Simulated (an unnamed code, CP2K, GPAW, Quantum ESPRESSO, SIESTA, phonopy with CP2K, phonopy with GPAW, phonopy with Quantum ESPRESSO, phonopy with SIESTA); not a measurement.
**Zr (Zirconium): modes at Γ in several programs**

Is this structure of Zr (Zirconium) stable at the zone centre, and do the programs agree?

Method: DFT PBE, scalar-relativistic, plane waves, PAW (first level), in the unnamed code.

### Step 1. Set-up

Symmetry: P6_3/mmc, No. 194, hexagonal system. Conventional cell: a = 3.232 Å, b = 3.232 Å, c = 5.147 Å, α = 90.00°, β = 90.00°, γ = 120.00°. Nearest to Zr lie 12 Zr at 3.18 to 3.23 Å.

### Step 2. A probe with smearing

A cheap run with smearing and empty bands tells whether the crystal has a gap, which sets the smearing width and the k meshes later on.

The input, input.yaml:

```yaml
crystal:
  lattice:
    - [3.232, 0.0, 0.0]
    - [-1.616, 2.79899411, 0.0]
    - [0.0, 0.0, 5.147]
  atoms:
    - { symbol: Zr, position: [0.33333333, 0.66666667, 0.25] }
    - { symbol: Zr, position: [0.66666667, 0.33333333, 0.75] }
kpoints:
  mp_grid: { grid: [6, 6, 4] }
hamiltonian:
  xc: pbe
scf:
  occupations: { method: gaussian, width: 0.1 }
output:
  forces: true
  stress: true
  eigenvalues: true
```

Started as:

```console
$ dft run input.yaml --threads 4 --pin off --max-ram 9216MiB --backend cpu --events-out ev --progress --plain --runs-dir out
```

Numbers of over 12 decimals in the logs are rounded to 6 here.

The program printed:

```text
Engine: dft, x86_64-unknown-linux-gnu
Pseudopotentials: kind: paw
Pseudopotential: Zr, paw, valence charge 12, recommended cutoff 420 eV (normal), Zr.paw
Functional definition: PBE
  parameter kappa = 0.804
  parameter beta = 0.066725
  exchange = pbe_x(kappa = kappa, mu = beta*pi^2/3)
  correlation = pbe_c(beta = beta)
Crystal: 2 atoms, lattice volume = 46.562 Å³
Basis set: ecut = 420 eV, 929 PW (Γ), exchange–correlation on 48×48×72 points (8 copies of the dense FFT grid, shifted against one another)
Bands: 16, of which v1, the nominal top of the filled ones, is band 12 counted from 1 (11 counted from 0)
Symmetry: 24 space group operations
Space group: P63/mmc (ITA 194), of the structure as read, at distance tolerance 3.6e-5 Å
k-points: 21 of 144
Non-local potential: Zr, projectors of the file, l = 0: 3, l = 1: 2, l = 2: 2, l = 3: 2
[...]
E_aug_tail   = 0.000049  (compensation charges beyond the density's cutoff)
  E_ewald      = -2097.145898
  E_smearing   = -0.012476  (= −TS)
  E_closure    = 0.000000  (closes the sum)
  Σ components = -8367.668022   (vs F -8367.668022, Δ=0.00e0)
--- Forces (eV/Å), atoms counted from 1 ---
  atom   1  Zr     0.00000000    -0.00000000    -0.00000000
  atom   2  Zr     0.00000000     0.00000000     0.00000000
  max |Σ_I F_I| component: 2.78e-17 eV/Å
--- Stress (GPa, compression-positive) ---
       -0.023110       0.000000       0.000000
       -0.000000      -0.023110      -0.000000
        0.000000      -0.000000       0.787766
  P = ⅓ Tr σ = 0.2472 GPa (2.472 kbar)
--- Band table (eV; the first three rows and the last of 21) ---
  k-point 0: bands = [... 8 lower, 8.3582, 10.9778, 14.8734, 14.8734, 15.0186, 15.1782, 15.5670, 15.5670]
  k-point 1: bands = [... 8 lower, 8.8647, 10.8899, 14.4246, 14.6442, 14.7011, 14.7011, 15.2320, 15.2320]
  k-point 2: bands = [... 8 lower, 10.0668, 10.0668, 14.0479, 14.0479, 14.7770, 14.7770, 14.7770, 14.7770]
  k-point 20: bands = [... 8 lower, 12.5658, 12.5658, 12.7363, 12.7363, 13.9755, 13.9755, 16.0499, 16.0499]
[key lines of the parts left out:]
SCF converged after 6 iterations
Free energy (F): -8367.668022 eV
Fermi energy:    14.059602 eV
```

Elapsed: 0.32 s, on 4 threads of Intel Xeon Platinum 8488C (Sapphire Rapids), shared host; peak memory 0.37 GiB.

Numbers from this step:

```
pressure          : 0.2472 GPa
volume per atom   : 23.28 Å³
gap on the k-mesh : 0 eV
```

No gap opens on this mesh, so smearing is kept; the start stands at 0.25 GPa.

### Step 3. Relaxing the cell and atoms

Harmonic phonons need atoms free of forces, and the cell at zero pressure is wanted, so the reference level first brings cell and atoms to rest.

input.yaml, the sections that differ from step 2:

```yaml
kpoints:
  mp_grid: { grid: [15, 15, 8] }
output:
  forces: true
  stress: true
  eigenvalues: true
  write_density: true
  write_potential: true
  elf: true
  volumetric_format: npy
relax:
  adjacent_minimum: "off"
  f_tol: 0.005
  max_steps: 80
  cell: { stress_tol: 0.05 }
# crystal, hamiltonian, scf: as in step 2
```

The program printed:

```text
[...]
Crystal: 2 atoms, lattice volume = 46.562 Å³
Basis set: ecut = 420 eV, 929 PW (Γ), exchange–correlation on 48×48×72 points (8 copies of the dense FFT grid, shifted against one another)
Bands: 16, of which v1, the nominal top of the filled ones, is band 12 counted from 1 (11 counted from 0)
Symmetry: 24 space group operations
[...]
k-points: 135 of 1800
[...]
SCF iter   1: F=—  HF=-8367.676491 eV  |F-HF|=—  |Δ(HF+E_count)|=         —  Δρ=3.14e-3  dr2=1.97e-3  ethr=1.77e-3  ⟨swp⟩=4.8  Hψ=9150  notcnv=0
[...]
SCF iter   6: F=-8367.676015 eV  HF=-8367.676015 eV  |F-HF|=1.10e-9  |Δ(HF+E_count)|=   1.20e-8  Δρ=2.85e-6  dr2=2.91e-9  ethr=2.53e-10  ⟨swp⟩=5.0  Hψ=11946  notcnv=0
SCF 1 converged in 6 iterations: F = -8367.676015 eV  dr2 = 2.91e-9
[...]
relax step   1: F+E_penalty+E_count = -8367.67601546 eV  Δ(F+E_penalty+E_count) = +0.000e0 eV  max|allowed force component| = 8.211e-17 eV/Å  Δτ_max = 0.0000 Å  P = +0.451 GPa  Ω = 46.562 Å³  (6 SCF iters, dr2 threshold 1.00e-7 eV, accepted)
[...]
relax step   2: F+E_penalty+E_count = -8367.67602531 eV  Δ(F+E_penalty+E_count) = -9.847e-6 eV  max|allowed force component| = 4.742e-17 eV/Å  Δτ_max = 0.0000 Å  P = -0.534 GPa  Ω = 47.036 Å³  energy of the carried Pulay correction = -5.443e-5 eV  (3 SCF iters, dr2 threshold 2.00e-7 eV, accepted)
[...]
relax step   4: F+E_penalty+E_count = -8367.67652702 eV  Δ(F+E_penalty+E_count) = -2.526e-5 eV  max|allowed force component| = 7.401e-17 eV/Å  Δτ_max = 0.0000 Å  P = -0.028 GPa  Ω = 46.785 Å³  stress off target by 4.86e-2 GPa  SCF on the basis re-selected at this cell (its energy is not comparable with the rows above)  (4 SCF iters)
basis re-selected at this cell: Δ(F+E_penalty+E_count) = -2.526e-5 eV, ΔP = +0.000 GPa vs the last step (what re-selecting the basis moved, of the pressure what is left beyond the Pulay correction that the steps carried, after the strain that the cell walked since its last selection, with what the two solves' SCF thresholds leave and, on support functions, any second-order correction that the steps lacked; it is no m [...]
SCF converged after 4 iterations
Free energy (F): -8367.676527 eV
[...]
Internal energy: -8367.666619 eV  (E = F + TS)
E sigma→0 (E₀):  -8367.671573 eV
Entropy (-TS):   -0.009908 eV (-4.954 meV/atom)
Fermi energy:    13.948985 eV
[...]
--- Stress (GPa, compression-positive) ---
       -0.048607       0.000000      -0.000000
        0.000000      -0.048607       0.000000
       -0.000000       0.000000       0.014440
  P = ⅓ Tr σ = -0.0276 GPa (-0.276 kbar)
--- Band table (eV; the first three rows and the last of 135) ---
  k-point 0: bands = [... 8 lower, 8.2889, 10.9115, 14.7977, 14.7977, 14.9052, 15.0513, 15.4771, 15.4771]
  k-point 1: bands = [... 8 lower, 8.4184, 10.9004, 14.7310, 14.7310, 14.8049, 14.8128, 15.3809, 15.3809]
  k-point 2: bands = [... 8 lower, 8.7895, 10.8139, 14.3160, 14.5392, 14.6340, 14.6340, 15.1527, 15.1527]
  k-point 134: bands = [... 8 lower, 12.5003, 12.5003, 12.6644, 12.6644, 13.8942, 13.8942, 15.9513, 15.9513]
--- Relaxed structure (3 steps of the walk, 3 accepted, 1 SCFs on fresh bases) ---
  F+E_penalty+E_count = -8367.67652702 eV   max|allowed force component| = 7.401e-17 eV/Å   (the final SCF, on the basis selected at the relaxed cell)
  cell:  # Å, volume = 46.7845 Å³
    - [3.232790, 0.0, 0]
    - [-1.616395, 2.799678, 2.3524007128261114e-19]
    - [0, 4.3257706175247075e-19, 5.169120]
  atoms:
    - { symbol: Zr, position: [0.333333, 0.666667, 0.250000] }
    - { symbol: Zr, position: [0.666667, 0.333333, 0.750000] }
```

The job ended after 4.1 s (4 threads; peak memory 0.46 GiB).

The steps of the relaxation:

```csv
step,energy less that of the first step (eV),largest force component (eV/Å),pressure (GPa),volume (Å³)
1,0.0000,0.0000,0.45,46.56
2,0.0000,0.0000,-0.53,47.04
3,-0.0005,0.0000,-0.03,46.78
4*,-0.0005,0.0000,-0.03,46.78
```

Relaxation steps marked * repeat the geometry before them on a plane-wave basis chosen anew for their cell, so energy and pressure can jump there.

The run keeps the 24 symmetry operations that it works with, so distortions that break them were not tested.

| conventional cell, symmetrised | before | after | change |
| --- | --- | --- | --- |
| a (Å) | 3.232 | 3.233 | +0.0 % |
| b (Å) | 3.232 | 3.233 | +0.0 % |
| c (Å) | 5.147 | 5.169 | +0.4 % |
| volume (Å³/atom) | 23.28 | 23.39 | +0.5 % |

The relaxed structure:

```cif
data_structure
_symmetry_space_group_name_H-M 'P 1'
_symmetry_Int_Tables_number 1
_cell_length_a 3.2328
_cell_length_b 3.2328
_cell_length_c 5.1691
_cell_angle_alpha 90.000
_cell_angle_beta 90.000
_cell_angle_gamma 120.000
_cell_volume 46.78
loop_
_atom_site_label
_atom_site_type_symbol
_atom_site_fract_x
_atom_site_fract_y
_atom_site_fract_z
_atom_site_occupancy
Zr1 Zr 0.33333 0.66667 0.25000 1
Zr2 Zr 0.66667 0.33333 0.75000 1
```

Worked out from the results:

- pressure: -0.02759 GPa
- volume per atom: 23.39 Å³

### Step 4. Tight relaxation

Linear response wants forces and stress near zero, so the relaxation is tightened. Mesh or smearing change with it, which can move the cell a little.

The input, input.yaml:

```yaml
crystal:
  lattice:
    - [3.2327898637, 0.0, 0.0]
    - [-1.6163949318, 2.799678147, 0.0]
    - [0.0, 0.0, 5.1691199837]
  atoms:
    - { symbol: Zr, position: [0.3333333333, 0.6666666667, 0.25] }
    - { symbol: Zr, position: [0.6666666667, 0.3333333333, 0.75] }
kpoints:
  mp_grid: { grid: [15, 15, 8] }
hamiltonian:
  xc: pbe
scf:
  occupations: { method: methfessel_paxton, width: 0.15 }
output:
  forces: true
  stress: true
  eigenvalues: true
relax:
  adjacent_minimum: "off"
  f_tol: 0.001
  max_steps: 60
  cell: { stress_tol: 0.01 }
```

The program printed:

```text
[...]
Crystal: 2 atoms, lattice volume = 46.785 Å³
Basis set: ecut = 420 eV, 941 PW (Γ), exchange–correlation on 48×48×72 points (8 copies of the dense FFT grid, shifted against one another)
Bands: 16, of which v1, the nominal top of the filled ones, is band 12 counted from 1 (11 counted from 0)
Symmetry: 24 space group operations
[...]
k-points: 135 of 1800
[...]
SCF iter   1: F=—  HF=-8367.671339 eV  |F-HF|=—  |Δ(HF+E_count)|=         —  Δρ=3.27e-3  dr2=2.31e-3  ethr=1.77e-3  ⟨swp⟩=4.7  Hψ=8943  notcnv=0
[...]
SCF iter   5: F=-8367.670753 eV  HF=-8367.670753 eV  |F-HF|=5.51e-9  |Δ(HF+E_count)|=   3.85e-7  S|Δr|=    0.00e0  Δρ=1.34e-5  dr2=5.16e-8  ethr=4.17e-10  ⟨swp⟩=3.0  Hψ=8699  notcnv=0
SCF 1 converged in 5 iterations: F = -8367.670753 eV  dr2 = 5.16e-8
[...]
relax step   1: F+E_penalty+E_count = -8367.67075256 eV  Δ(F+E_penalty+E_count) = +0.000e0 eV  max|allowed force component| = 5.089e-17 eV/Å  Δτ_max = 0.0000 Å  P = -0.034 GPa  Ω = 46.785 Å³  (5 SCF iters, dr2 threshold 1.00e-7 eV, accepted)
[...]
relax step   2: F+E_penalty+E_count = -8367.67075924 eV  Δ(F+E_penalty+E_count) = -6.676e-6 eV  max|allowed force component| = 3.701e-17 eV/Å  Δτ_max = 0.0000 Å  P = +0.036 GPa  Ω = 46.748 Å³  energy of the carried Pulay correction = +4.024e-6 eV  (3 SCF iters, dr2 threshold 6.38e-9 eV, accepted)
[...]
relax step   4: F+E_penalty+E_count = -8367.67075780 eV  Δ(F+E_penalty+E_count) = +1.518e-6 eV  max|allowed force component| = 6.939e-17 eV/Å  Δτ_max = 0.0000 Å  P = +0.002 GPa  Ω = 46.765 Å³  stress off target by 4.51e-3 GPa  SCF on the basis re-selected at this cell (its energy is not comparable with the rows above)  (5 SCF iters)
basis re-selected at this cell: Δ(F+E_penalty+E_count) = +1.518e-6 eV, ΔP = +0.000 GPa vs the last step (what re-selecting the basis moved, of the pressure what is left beyond the Pulay correction that the steps carried, after the strain that the cell walked since its last selection, with what the two solves' SCF thresholds leave and, on support functions, any second-order correction that the steps lacked; it is no m [...]
SCF converged after 5 iterations
Stability not checked: this state was not tested for a lower state beside it, because cold or Methfessel-Paxton smearing, or corrected tetrahedra, fill the levels in a way that the test cannot read (fill_not_monotonic; see scf.lower_state_search)
Free energy (F): -8367.670758 eV
[...]
Internal energy: -8367.672782 eV  (E = F + TS)
E sigma→0 (E₀):  -8367.671264 eV
Entropy (-TS):   0.002024 eV (1.012 meV/atom)
Fermi energy:    13.965717 eV
Step filling:    the computed levels leave a gap of 0.0158 eV = 0.1 smearing widths at the electron count; against every level under it full and every level over it empty, smearing changes F+E_penalty+E_count by +0.934 meV and its σ→0 estimate by +0.429 meV
[...]
--- Stress (GPa, compression-positive) ---
        0.000434       0.000000       0.000000
       -0.000000       0.000434       0.000000
        0.000000       0.000000       0.004513
  P = ⅓ Tr σ = 0.0018 GPa (0.018 kbar)
--- Band table (eV; the first three rows and the last of 135) ---
  k-point 0: bands = [... 8 lower, 8.2949, 10.9171, 14.8056, 14.8056, 14.9070, 15.0549, 15.4843, 15.4843]
  k-point 1: bands = [... 8 lower, 8.4244, 10.9060, 14.7392, 14.7392, 14.8069, 14.8166, 15.3883, 15.3883]
  k-point 2: bands = [... 8 lower, 8.7954, 10.8193, 14.3201, 14.5417, 14.6426, 14.6426, 15.1606, 15.1606]
  k-point 134: bands = [... 8 lower, 12.5060, 12.5060, 12.6707, 12.6707, 13.9020, 13.9020, 15.9574, 15.9574]
--- Relaxed structure (3 steps of the walk, 3 accepted, 1 SCFs on fresh bases) ---
[...]
cell:  # Å, volume = 46.7649 Å³
    - [3.231781, -2.8858518443661716e-11, 0.0]
    - [-1.615890, 2.798804, 0.0]
    - [0.0, 0.0, 5.170179]
  atoms:
    - { symbol: Zr, position: [0.333333, 0.666667, 0.250000] }
    - { symbol: Zr, position: [0.666667, 0.333333, 0.750000] }
```

Wall time 3.5 s (4 threads); peak memory 0.48 GiB.

Little changed from the start: no atom moved by 0.005 Å and no cell edge by 0.1 %.

Worked out from the results:

```yaml
pressure: 0.001793 GPa
volume_per_atom: 23.38 Å³
```

The pressure is down to 0.002 GPa, small enough for phonons.

### Step 5. Linear response in the unnamed code

Linear response needs no supercell and no finite shift, so it serves as the reference.

The input, input.yaml:

```yaml
crystal:
  lattice:
    - [3.2317805791, 0.0, 0.0]
    - [-1.6158902895, 2.798804081, 0.0]
    - [0.0, 0.0, 5.1701785467]
  atoms:
    - { symbol: Zr, position: [0.3333333333, 0.6666666667, 0.25] }
    - { symbol: Zr, position: [0.6666666667, 0.3333333333, 0.75] }
kpoints:
  mp_grid: { grid: [15, 15, 8] }
hamiltonian:
  xc: pbe
scf:
  occupations: { method: fermi_dirac, width: 0.1 }
output:
  eigenvalues: true
phonons:
  method: dfpt
```

The program printed:

```text
zone centre: on kpoints.mp_grid the ground state, and the responses unless they are solved on pairs of k-points, stand on 320 of the mesh's 1800 k-points, reduced under 4 symmetry operations, with k and −k counted as one. Each operation leaves every solved displacement unchanged or reverses it
[...]
Crystal: 2 atoms, lattice volume = 46.765 Å³
Basis set: ecut = 420 eV, 941 PW (Γ), exchange–correlation on 48×48×72 points (8 copies of the dense FFT grid, shifted against one another)
Bands: 16, of which v1, the nominal top of the filled ones, is band 12 counted from 1 (11 counted from 0)
Symmetry: 24 space group operations
k-points: 320 of 1800 (irreducible under 4 space group operations, time reversal used)
[...]
SCF iter   1: F=—  HF=-8367.706056 eV  |F-HF|=—  |Δ(HF+E_count)|=         —  Δρ=2.73e-3  dr2=1.33e-3  ethr=1.77e-3  ⟨swp⟩=5.0  Hψ=47658  notcnv=0
automatic band count: the SCF goes on with 20 bands, as 16 were too few: they end inside the smearing window of the response
[...]
SCF iter   2: F=—  HF=-8367.705264 eV  |F-HF|=—  |Δ(HF+E_count)|=   7.92e-4  Δρ=1.66e-3  dr2=5.34e-4  ethr=5.53e-6  ⟨swp⟩=2.9  Hψ=12581  notcnv=0
[...]
SCF iter   9: F=-8367.705590 eV  HF=-8367.705590 eV  |F-HF|=1.82e-12  |Δ(HF+E_count)|=  5.46e-12  Δρ=3.24e-8  dr2=2.10e-13  ethr=1.00e-12  ⟨swp⟩=6.2  Hψ=22361  notcnv=0
SCF 1 converged in 9 iterations: F = -8367.705590 eV  dr2 = 2.10e-13
[...]
DFPT response loops at Γ: preconditioner auto → Kerker (q_TF=auto, 2.441 Å⁻¹) (partly filled bands, converged f_vac=0.000); β = 1.00, the filter's whole step (`scf.mixing.beta` (0.50) is not read by the response loops under this deck's `scf.mixing.preconditioner`; to damp them name `kerker` or `kerker_dos`, under which they read `scf.mixing.beta`, and type it under 1.00, their step now; both keys bind the ground state too); Broyden in place of MSR1
SCF converged after 9 iterations
Free energy (F): -8367.705590 eV
[...]
Internal energy: -8367.635795 eV  (E = F + TS)
E sigma→0 (E₀):  -8367.670693 eV
Entropy (-TS):   -0.069795 eV (-34.898 meV/atom)
Fermi energy:    13.909920 eV
[...]
--- Band table (eV; the first three rows and the last of 320) ---
  k-point 0: bands = [... 8 lower, 8.2948, 10.9161, 14.8045, 14.8045, 14.9115, 15.0583, 15.4829, 15.4829, ... 4 higher]
  k-point 1: bands = [... 8 lower, 8.4243, 10.9049, 14.7384, 14.7384, 14.8113, 14.8201, 15.3871, 15.3871, ... 4 higher]
  k-point 2: bands = [... 8 lower, 8.7952, 10.8181, 14.3240, 14.5459, 14.6423, 14.6423, 15.1599, 15.1599, ... 4 higher]
  k-point 319: bands = [... 8 lower, 11.6754, 11.6754, 13.2920, 13.2920, 13.9588, 13.9588, 15.7694, 15.7694, ... 4 higher]
--- Phonons (Γ-DFPT): 2 representative perturbations + reference, on 320 of 1800 k-points (Σ response iterations 6) ---
  k mesh reduced under 4 symmetry operations, with k and −k counted as one. Each operation leaves every solved displacement unchanged or reverses it
  ASR residual: 8.938e-4 → 0.000e0 eV/Å²; symmetrization residual: 2.452e-10 eV/Å²
  ASR residual per site (eV/Å²): 8.94e-4 8.94e-4
  Γ frequencies (cm⁻¹): 0.00 0.00 0.00 70.63 70.63 154.73
  non-analytic LO–TO correction: not included (Born effective charges unavailable; polar crystals: no LO–TO splitting at Γ)
```

Wall time 13 s (4 threads); peak memory 1.2 GiB.

Worked out from the results:

```
sum-rule residual before enforcement             : 8.94e-4 eV/Å²
highest optical zone-centre mode (no LO-TO term) : 154.7 cm⁻¹
lowest optical zone-centre mode                  : 70.63 cm⁻¹
```

No LO-TO term; unit eigenvectors of the mass-weighted matrix. Modes at Γ:

```
mode  frequency (cm⁻¹)
   1               0.0
   2               0.0
   3               0.0
   4              70.6
   5              70.6
   6             154.7
```

Displacements in mode 5 (70.6 cm⁻¹), the largest set to 1:
```
Zr1  0.00  1.00  0.00
Zr2  0.00 -1.00  0.00
```

Displacements in mode 6 (154.7 cm⁻¹), the largest set to 1:
```
Zr1  0.00  0.00  1.00
Zr2  0.00  0.00 -1.00
```

The lowest optical mode at Γ lies at 71 cm⁻¹.

(Continued in part 2 of 3.)

[Host names and launcher messages were left out of these logs when they were recorded.]

[Logs are printed without paths, hosts, clocks, repeated set-up lines and the standing remarks that a program may print on its own settings, such as how far it seeks lower states.]

[Hosts, paths, dates, database ids (printed as entryN), source tags and the programs' standing remarks are cut or masked in the printed files.]

[This study's Quantum ESPRESSO runs used version 7.5.]
